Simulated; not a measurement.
# Lattice dynamics of Au (Fm-3m, 1 atom in the cell)

Task: relax Au (Fm-3m, 1 atom in the cell), then find its harmonic phonons.

Method: DFT PBEsol, scalar-relativistic, plane waves, PAW.

The database entry behind the starting cell differs from later determinations by our own check (0.1 to 0.3 % short, probably kX units), so it need not match the best structure at ambient conditions.

## 1. The starting structure

It takes space group Fm-3m (No. 225, cubic). Conventional cell: a = 4.070 Å, b = 4.070 Å, c = 4.070 Å, α = 90.00°, β = 90.00°, γ = 90.00°. Nearest to Au lie 12 Au at 2.88 Å.

## 2. Bringing the structure to rest

Harmonic phonons are second derivatives at a point where the forces vanish, and they are wanted at zero stress, so atoms and cell are relaxed first.

Input file input.yaml:

```yaml
crystal:
  lattice:
    - [0.0, 2.035, 2.035]
    - [2.035, 0.0, 2.035]
    - [2.035, 2.035, 0.0]
  atoms:
    - { symbol: Au, position: [0.0, 0.0, 0.0] }
kpoints:
  mp_grid: { grid: [22, 22, 22] }
hamiltonian:
  xc: pbesol
scf:
  occupations: { method: gaussian, width: 0.1 }
output:
  forces: true
  stress: true
  eigenvalues: true
relax:
  adjacent_minimum: "off"
  f_tol: 0.005
  max_steps: 80
  cell: { stress_tol: 0.05 }
```

On the command line:

```console
$ dft run input.yaml --threads 4 --pin off --max-ram 7168MiB --backend cpu --events-out ev --progress --plain --runs-dir out
```

Numbers of over 12 decimals in the logs are rounded to 6 here.

Log:

```text
Engine: dft, aarch64-unknown-linux-gnu
Pseudopotentials: kind: paw
Pseudopotential: Au, paw, valence charge 19, recommended cutoff 420 eV (normal), Au.paw
Functional definition: PBEsol
  exchange = pbesol_x
  correlation = pbesol_c
Crystal: 1 atoms, lattice volume = 16.855 Å³
Basis set: ecut = 420 eV, 331 PW (Γ), exchange–correlation on 40×40×40 points (8 copies of the dense FFT grid, shifted against one another)
Bands: 14, of which v1, the nominal top of the filled ones, is band 10 counted from 1 (9 counted from 0)
Symmetry: 48 space group operations
Space group: Fm-3m (ITA 225), of the structure as read, at distance tolerance 2.6e-5 Å
k-points: 328 of 10648
Non-local potential: Au, projectors of the file, l = 0: 3, l = 1: 2, l = 2: 2, l = 3: 1
PAW form: soft (Blöchl's): semilocal exchange-correlation on the pseudo side does not see the compensation charge
PAW frozen core: Au, regenerated for the run's functional, and the local potential with it (the file was generated under x = pbe(κ = 0.804, μ = 0.219515), c = pbe(β = 0.066725))
PAW one-centre angular grid: Au, 590 points (default); XC on 64 Gauss nodes
Initial density: superposition of atomic densities (neutral atoms: chi_scale 0, normalization atom), corrected by the library's trained network
Initial wavefunctions: pseudopotential atomic-orbital guess
Functional: x = pbesol(κ = 0.804, μ = 0.123457), c = pbesol(β = 0.046)
SCF iter   1: F=—  HF=-13007.101445 eV  |F-HF|=—  |Δ(HF+E_count)|=         —  Δρ=6.29e-3  dr2=6.14e-3  ethr=1.77e-3  ⟨swp⟩=4.7  Hψ=23108  notcnv=0
preconditioner: auto → none  [metal: Δε(μ)=0.062 eV  Ē_g=16.071 eV  σ=0.100 eV  W_gap=0.32  n_scr=8 (ndim 8)  ℏωp=30.0 eV  f_vac=0.000  D(μ)=0.28/eV (n_scr^D=0)  sad-step TF]
SCF iter   2: F=—  HF=-13007.100011 eV  |F-HF|=—  |Δ(HF+E_count)|=   1.43e-3  Δρ=2.76e-3  dr2=1.10e-3  ethr=3.23e-5  ⟨swp⟩=1.0  Hψ=7222  notcnv=0
SCF iter   3: F=—  HF=-13007.099708 eV  |F-HF|=—  |Δ(HF+E_count)|=   3.03e-4  Δρ=4.07e-4  dr2=1.08e-5  ethr=5.78e-6  ⟨swp⟩=2.1  Hψ=6076  notcnv=0
SCF iter   4: F=—  HF=-13007.099712 eV  |F-HF|=—  |Δ(HF+E_count)|=   4.12e-6  Δρ=4.25e-5  dr2=1.19e-7  ethr=5.68e-8  ⟨swp⟩=2.7  Hψ=7288  notcnv=0
iter 5 did not close the SCF: its close was put off for the readings that it lacked (scf_convergence_deferred on its scf_iter line)
SCF iter   5: F=-13007.099713 eV  HF=-13007.099713 eV  |F-HF|=5.46e-10  |Δ(HF+E_count)|=   1.39e-7  Δρ=3.43e-6  dr2=1.25e-9  ethr=6.27e-10  ⟨swp⟩=2.7  Hψ=7521  notcnv=0
SCF iter   6: F=-13007.099713 eV  HF=-13007.099713 eV  |F-HF|=3.46e-11  |Δ(HF+E_count)|=  3.27e-11  Δρ=5.69e-7  dr2=4.62e-11  ethr=6.56e-12  ⟨swp⟩=2.9  Hψ=14669  notcnv=0
SCF 1 converged in 6 iterations: F = -13007.099713 eV  dr2 = 4.62e-11
  greatest PAW one-centre occupation: 1.001 electrons in one spin orbital (limit 2), on the Au atom at site 0 (counted from 0), in its partial waves of l = 0
relax step   1: F+E_penalty+E_count = -13007.09971260 eV  Δ(F+E_penalty+E_count) = +0.000e0 eV  max|allowed force component| = 0.000e0 eV/Å  Δτ_max = 0.0000 Å  P = +1.696 GPa  Ω = 16.855 Å³  (6 SCF iters, dr2 threshold 1.00e-7 eV, accepted)
Crystal: 1 atoms, lattice volume = 17.310 Å³
Initial density: handed on by an earlier stage of this run
Initial wavefunctions: those handed on with the density
iter 1 solved again at ethr=2.87e-6 eV; its pass at ethr=3.10e-3 eV (dr2=5.45e-4 eV) is discarded
SCF iter   1: F=—  HF=-13007.097986 eV  |F-HF|=—  |Δ(HF+E_count)|=         —  Δρ=1.94e-3  dr2=6.75e-4  ethr=2.87e-6  ⟨swp⟩=1.9  Hψ=31533  notcnv=0
preconditioner: auto → none  [metal: Δε(μ)=0.035 eV  Ē_g=15.854 eV  σ=0.100 eV  W_gap=0.20  n_scr=8 (ndim 8)  ℏωp=29.6 eV  f_vac=0.000  D(μ)=0.29/eV (n_scr^D=0)]
SCF iter   2: F=—  HF=-13007.097809 eV  |F-HF|=—  |Δ(HF+E_count)|=   1.77e-4  Δρ=8.73e-4  dr2=5.59e-5  ethr=2.87e-6  ⟨swp⟩=2.0  Hψ=6272  notcnv=0
SCF iter   3: F=—  HF=-13007.097790 eV  |F-HF|=—  |Δ(HF+E_count)|=   1.91e-5  Δρ=3.41e-4  dr2=9.40e-6  ethr=2.94e-7  ⟨swp⟩=2.8  Hψ=7664  notcnv=0
SCF iter   4: F=—  HF=-13007.097788 eV  |F-HF|=—  |Δ(HF+E_count)|=   1.58e-6  Δρ=8.37e-5  dr2=4.99e-7  ethr=4.95e-8  ⟨swp⟩=1.0  Hψ=4592  notcnv=0
SCF iter   5: F=-13007.097788 eV  HF=-13007.097788 eV  |F-HF|=1.64e-10  |Δ(HF+E_count)|=   2.05e-8  Δρ=9.92e-6  dr2=6.00e-9  ethr=5.26e-10  ⟨swp⟩=4.0  Hψ=13804  notcnv=0
SCF 2 converged in 5 iterations: F = -13007.097788 eV  dr2 = 6.00e-9
relax step   2: F+E_penalty+E_count = -13007.09778813 eV  Δ(F+E_penalty+E_count) = +1.924e-3 eV  max|allowed force component| = 0.000e0 eV/Å  Δτ_max = 0.0000 Å  P = -2.819 GPa  Ω = 17.310 Å³  energy of the carried Pulay correction = -1.324e-4 eV  (5 SCF iters, dr2 threshold 1.00e-7 eV, rejected (line search))
Crystal: 1 atoms, lattice volume = 17.023 Å³
iter 1 solved again at ethr=1.49e-6 eV; its pass at ethr=3.10e-3 eV (dr2=2.82e-4 eV) is discarded
SCF iter   1: F=—  HF=-13007.100587 eV  |F-HF|=—  |Δ(HF+E_count)|=         —  Δρ=1.22e-3  dr2=2.61e-4  ethr=1.49e-6  ⟨swp⟩=1.8  Hψ=31528  notcnv=0
preconditioner: auto → none  [metal: Δε(μ)=0.011 eV  Ē_g=16.005 eV  σ=0.100 eV  W_gap=0.06  n_scr=8 (ndim 8)  ℏωp=29.8 eV  f_vac=0.000  D(μ)=0.29/eV (n_scr^D=0)]
SCF iter   2: F=—  HF=-13007.100519 eV  |F-HF|=—  |Δ(HF+E_count)|=   6.73e-5  Δρ=5.37e-4  dr2=2.06e-5  ethr=1.38e-6  ⟨swp⟩=2.0  Hψ=6202  notcnv=0
SCF iter   3: F=—  HF=-13007.100511 eV  |F-HF|=—  |Δ(HF+E_count)|=   8.75e-6  Δρ=2.10e-4  dr2=3.44e-6  ethr=1.09e-7  ⟨swp⟩=2.8  Hψ=7621  notcnv=0
SCF iter   4: F=—  HF=-13007.100508 eV  |F-HF|=—  |Δ(HF+E_count)|=   2.34e-6  Δρ=4.89e-5  dr2=1.64e-7  ethr=1.81e-8  ⟨swp⟩=1.0  Hψ=4592  notcnv=0
SCF iter   5: F=—  HF=-13007.100507 eV  |F-HF|=—  |Δ(HF+E_count)|=   1.58e-6  Δρ=5.37e-6  dr2=1.67e-9  ethr=8.63e-10  ⟨swp⟩=2.0  Hψ=4920  notcnv=0
SCF iter   6: F=—  HF=-13007.100507 eV  |F-HF|=—  |Δ(HF+E_count)|=  1.91e-10  Δρ=4.23e-7  dr2=1.16e-11  ethr=8.80e-12  ⟨swp⟩=2.0  Hψ=7601  notcnv=0
SCF iter   7: F=-13007.100507 eV  HF=-13007.100507 eV  |F-HF|=5.46e-12  |Δ(HF+E_count)|=  5.46e-12  Δρ=1.37e-8  dr2=1.61e-14  ethr=1.00e-12  ⟨swp⟩=4.3  Hψ=15442  notcnv=0
SCF 3 converged in 7 iterations: F = -13007.100507 eV  dr2 = 1.61e-14
relax step   3: F+E_penalty+E_count = -13007.10050664 eV  Δ(F+E_penalty+E_count) = -7.940e-4 eV  max|allowed force component| = 0.000e0 eV/Å  Δτ_max = 0.0000 Å  P = -0.070 GPa  Ω = 17.023 Å³  energy of the carried Pulay correction = -4.932e-5 eV  (7 SCF iters, accepted)
[...]
relax step   4: F+E_penalty+E_count = -13007.10051015 eV  Δ(F+E_penalty+E_count) = -3.512e-6 eV  max|allowed force component| = 0.000e0 eV/Å  Δτ_max = 0.0000 Å  P = +0.001 GPa  Ω = 17.016 Å³  energy of the carried Pulay correction = -4.730e-5 eV  (3 SCF iters, dr2 threshold 1.21e-8 eV, accepted)
Initial wavefunctions: pseudopotential atomic-orbital guess (no wavefunctions were taken with the density)
iter 1 solved again at ethr=1.25e-9 eV; its pass at ethr=3.10e-3 eV (dr2=2.38e-7 eV) is discarded
SCF iter   1: F=—  HF=-13007.100556 eV  |F-HF|=—  |Δ(HF+E_count)|=         —  Δρ=1.96e-5  dr2=1.09e-8  ethr=1.25e-9  ⟨swp⟩=4.3  Hψ=38608  notcnv=0
SCF iter   2: F=—  HF=-13007.100555 eV  |F-HF|=—  |Δ(HF+E_count)|=   7.00e-7  Δρ=9.57e-6  dr2=2.25e-9  ethr=5.73e-11  ⟨swp⟩=2.9  Hψ=7790  notcnv=0
SCF iter   3: F=—  HF=-13007.100556 eV  |F-HF|=—  |Δ(HF+E_count)|=   2.10e-9  Δρ=2.91e-6  dr2=4.99e-10  ethr=1.18e-11  ⟨swp⟩=2.4  Hψ=6209  notcnv=0
SCF iter   4: F=-13007.100556 eV  HF=-13007.100556 eV  |F-HF|=5.46e-12  |Δ(HF+E_count)|=  1.18e-10  Δρ=3.43e-7  dr2=6.37e-12  ethr=1.00e-12  ⟨swp⟩=4.0  Hψ=20221  notcnv=0
SCF 5 converged in 4 iterations: F = -13007.100556 eV  dr2 = 6.37e-12
relax step   5: F+E_penalty+E_count = -13007.10055550 eV  Δ(F+E_penalty+E_count) = -4.535e-5 eV  max|allowed force component| = 0.000e0 eV/Å  Δτ_max = 0.0000 Å  P = -0.002 GPa  Ω = 17.016 Å³  stress off target by 1.63e-3 GPa  SCF on the basis re-selected at this cell (its energy is not comparable with the rows above)  (4 SCF iters)
basis re-selected at this cell: Δ(F+E_penalty+E_count) = -4.535e-5 eV, ΔP = -0.002 GPa vs the last step (what re-selecting the basis moved, of the pressure what is left beyond the Pulay correction that the steps carried, after the strain that the cell walked since its last selection, with what the two solves' SCF thresholds leave and, on support functions, any second-order correction that the steps lacked; it is no measure of the basis error at this ecutwfc). This SCF's stress stands 1.63e-3 GPa from its target on what of the cell is left free (relax.cell.stress_tol is 5.00e-2 GPa) and its largest allowed force component is 0.00e0 eV/Å (relax.f_tol is 5.00e-3 eV/Å): [rest of the remark cut]
SCF converged after 4 iterations
Free energy (F): -13007.100556 eV
Harris-Foulkes:  -13007.100556 eV  (|F-HF|=5.46e-12)
Internal energy: -13007.099123 eV  (E = F + TS)
E sigma→0 (E₀):  -13007.099839 eV
Entropy (-TS):   -0.001433 eV (-1.433 meV/atom)
Fermi energy:    20.454845 eV
--- Per-component energies (eV) ---
  E_band       = -209.663364
  E_kinetic    = 604.661992
  E_local      = -1703.717877  (includes V_loc(G=0)·N_el)
  E_nonlocal   = 77.634467
  E_hartree    = 724.987932
  E_xc         = -226.616463
  E_vxc        = -274.654575  (∫ρ·V_xc dr)
  E_paw        = -9565.708320  (= ΣΔE_a)
  E_vpaw       = -363.564703  (= ΣTr[D̂ρ^β])
  E_aug_tail   = 0.001433  (compensation charges beyond the density's cutoff)
  E_ewald      = -2918.651766
  E_core_change = 0.309479  (= ΣΔE_core)
  E_smearing   = -0.001433  (= −TS)
  E_closure    = -0.000000  (closes the sum)
  Σ components = -13007.100556   (vs F -13007.100556, Δ=0.00e0)
--- Forces (eV/Å), atoms counted from 1 ---
  atom   1  Au    -0.00000000    -0.00000000    -0.00000000
  max |Σ_I F_I| component: 1.23e-32 eV/Å
--- Stress (GPa, compression-positive) ---
       -0.001628      -0.000000      -0.000000
       -0.000000      -0.001628      -0.000000
       -0.000000      -0.000000      -0.001628
  P = ⅓ Tr σ = -0.0016 GPa (-0.016 kbar)
--- Band table (eV; the first three rows and the last of 328) ---
  k-point 0: bands = [... 6 lower, 15.8023, 15.8023, 17.3419, 17.3419, 34.9043, 38.9100, 38.9100, 38.9100]
  k-point 1: bands = [... 6 lower, 15.8279, 15.8279, 17.3299, 17.3299, 34.9921, 38.4173, 38.9972, 38.9972]
  k-point 2: bands = [... 6 lower, 15.8982, 15.8982, 17.3012, 17.3012, 35.2218, 37.3030, 39.2493, 39.2493]
  k-point 327: bands = [... 6 lower, 15.6168, 17.2195, 18.8801, 25.2078, 26.1892, 27.3070, 29.9024, 42.4650]
--- Relaxed structure (4 steps of the walk, 3 accepted, 1 SCFs on fresh bases) ---
  F+E_penalty+E_count = -13007.10055550 eV   max|allowed force component| = 0.000e0 eV/Å   (the final SCF, on the basis selected at the relaxed cell)
  cell:  # Å, volume = 17.0161 Å³
    - [0, 2.041470, 2.041470]
    - [2.041470, 0, 2.041470]
    - [2.041470, 2.041470, 0]
  atoms:
    - { symbol: Au, position: [0.0, 0.0, 0.0] }
```

Wall time 4.4 s (4 threads of Arm Neoverse V2, shared host); peak memory 0.37 GiB.

Step by step:

```tsv
step	energy less that of the first step (eV)	largest force component (eV/Å)	pressure (GPa)	volume (Å³)
1	0.0000	0.0000	1.70	16.85
2	0.0019	0.0000	-2.82	17.31
3	-0.0008	0.0000	-0.07	17.02
4	-0.0008	0.0000	0.00	17.02
5*	-0.0008	0.0000	0.00	17.02
```

Relaxation steps marked * repeat the geometry before them on a plane-wave basis chosen anew for their cell, so energy and pressure can jump there. Relaxation step 2 was tried and not accepted.

```tsv
conventional cell, symmetrised	before	after	change
a (Å)	4.070	4.083	+0.3 %
b (Å)	4.070	4.083	+0.3 %
c (Å)	4.070	4.083	+0.3 %
volume (Å³/atom)	16.85	17.02	+1.0 %
```

Final coordinates:

```cif
data_structure
_symmetry_space_group_name_H-M 'P 1'
_symmetry_Int_Tables_number 1
_cell_length_a 2.8871
_cell_length_b 2.8871
_cell_length_c 2.8871
_cell_angle_alpha 60.000
_cell_angle_beta 60.000
_cell_angle_gamma 60.000
_cell_volume 17.02
loop_
_atom_site_label
_atom_site_type_symbol
_atom_site_fract_x
_atom_site_fract_y
_atom_site_fract_z
_atom_site_occupancy
Au1 Au 0.00000 0.00000 0.00000 1
```

Numbers from this step:

| Item | Value |
| --- | --- |
| pressure | -0.001628 GPa |
| volume per atom | 17.02 Å³ |
| gap on the k-mesh | 0 eV |

In this step the volume went from 16.85 to 17.02 Å³/atom.

## 3. Tight relaxation

Phonons need a cell at rest on their own settings, so the relaxation is repeated with tight tolerances on forces and stress on the k mesh and occupations of the first response run.

Input file input.yaml:

```yaml
crystal:
  lattice:
    - [0.0, 2.0414700122, 2.0414700122]
    - [2.0414700122, 0.0, 2.0414700122]
    - [2.0414700122, 2.0414700122, 0.0]
  atoms:
    - { symbol: Au, position: [0.0, 0.0, 0.0] }
kpoints:
  mp_grid: { grid: [24, 24, 24] }
hamiltonian:
  xc: pbesol
scf:
  occupations: { method: methfessel_paxton, width: 0.2 }
output:
  forces: true
  stress: true
  eigenvalues: true
  write_density: true
  write_potential: true
  elf: true
  volumetric_format: npy
relax:
  adjacent_minimum: "off"
  f_tol: 0.001
  max_steps: 60
  cell: { stress_tol: 0.01 }
```

Log:

```text
[...]
Crystal: 1 atoms, lattice volume = 17.016 Å³
Basis set: ecut = 420 eV, 331 PW (Γ), exchange–correlation on 40×40×40 points (8 copies of the dense FFT grid, shifted against one another)
Bands: 14, of which v1, the nominal top of the filled ones, is band 10 counted from 1 (9 counted from 0)
Symmetry: 48 space group operations
[...]
k-points: 413 of 13824
[...]
k-point 412: bands = [... 6 lower, 15.3201, 17.1803, 18.8804, 25.1907, 26.7565, 26.7565, 29.8953, 42.9712]
--- Relaxed structure (1 steps of the walk, 1 accepted, 1 SCFs on fresh bases) ---
[...]
cell:  # Å, volume = 17.0161 Å³
    - [0.0, 2.0414700122, 2.0414700122]
    - [2.0414700122, 0.0, 2.0414700122]
    - [2.0414700122, 2.0414700122, 0.0]
  atoms:
    - { symbol: Au, position: [0.0, 0.0, 0.0] }
[key lines of the parts left out:]
SCF converged after 5 iterations
Free energy (F): -13007.100120 eV
Fermi energy:    20.475319 eV
P = ⅓ Tr σ = -0.0094 GPa (-0.094 kbar)
```

It took 2.6 s on 4 threads; peak memory 0.39 GiB; 9 s of CPU time.

Little changed from the start: no atom moved by 0.005 Å and no cell edge by 0.1 %.

This step gave:

```yaml
pressure: -0.009350 GPa
```

ELF in the ac plane of the conventional cell at fractional y = 0.000, with atoms of Au within 0.2 Å of it. It is the smooth field of the valence electrons, not physical close to the nuclei.

Ten even steps from '_' (0.11) to '@' (0.74), each cell a mean:
```
@@##**==..________..::++##%%
##**++::..________..::--++##
++==--........::......::--++
::::......::====--::....::::
........--++****++==::......
____..::==**##%%##++--..____
____..::++##@@@@%%**==::____
____..::++##%%@@##**==..____
____..::--++####**++::..____
::......::--++++==--........
==--::....::::::::......::==
**++==::..............--++**
%%##++--..________..::==**##
@@%%**==::________..::++##@@
```
Columns run along a (4.1 Å), rows up along c (4.1 Å), edges of the conventional cell, whose origin can differ from the input's. Atoms in or near the plane, at fractional coordinates: Au at (0.00, 0.00), Au at (0.50, 0.50).

Valence density in the ac plane of the conventional cell at fractional y = 0.000, with atoms of Au within 0.2 Å of it. It is the smooth field of the valence electrons, not physical close to the nuclei.

Ten even steps from '0' (0 e/Å³) to '9' (14 e/Å³), each cell a mean:
```
86200000000147
43100000000024
11000000000001
00000000000000
00000123200000
00001367520000
00001489730000
00001478620000
00000244310000
00000011100000
00000000000000
32000000000012
75200000000136
97300000000148
```
Columns run along a (4.1 Å), rows up along c (4.1 Å), edges of the conventional cell, whose origin can differ from the input's. Atoms in or near the plane, at fractional coordinates: Au at (0.00, 0.00), Au at (0.50, 0.50).

Electrostatic potential energy in the ac plane of the conventional cell at fractional y = 0.000, with atoms of Au within 0.2 Å of it. With pseudopotentials it is smooth inside the atoms' cores, unlike the true potential.

Ten even steps from '0' (-30 eV) to '9' (24 eV), each cell a mean:
```
00269999998400
01479999998620
35789999999864
88998766789988
99997421258999
99985100027999
99983000016999
99984000026999
99986200147999
99998643578999
67899888899876
12589999999742
00279999998510
00169999998300
```
Columns run along a (4.1 Å; values clipped at the 3rd and 97th percentile), rows up along c (4.1 Å), edges of the conventional cell, whose origin can differ from the input's. Atoms in or near the plane, at fractional coordinates: Au at (0.00, 0.00), Au at (0.50, 0.50).

The forces vanish by symmetry and the pressure is -0.009 GPa, within the tolerances set. The cell now holds 17.02 Å³/atom.

(Part 1 of 2 ends here.)

[Logs are printed without paths, hosts, clocks, repeated set-up lines and the standing remarks that a program may print on its own settings, such as how far it seeks lower states.]

[Hosts, paths, dates, database ids (printed as entryN), source tags and the programs' standing remarks are cut or masked in the printed files.]
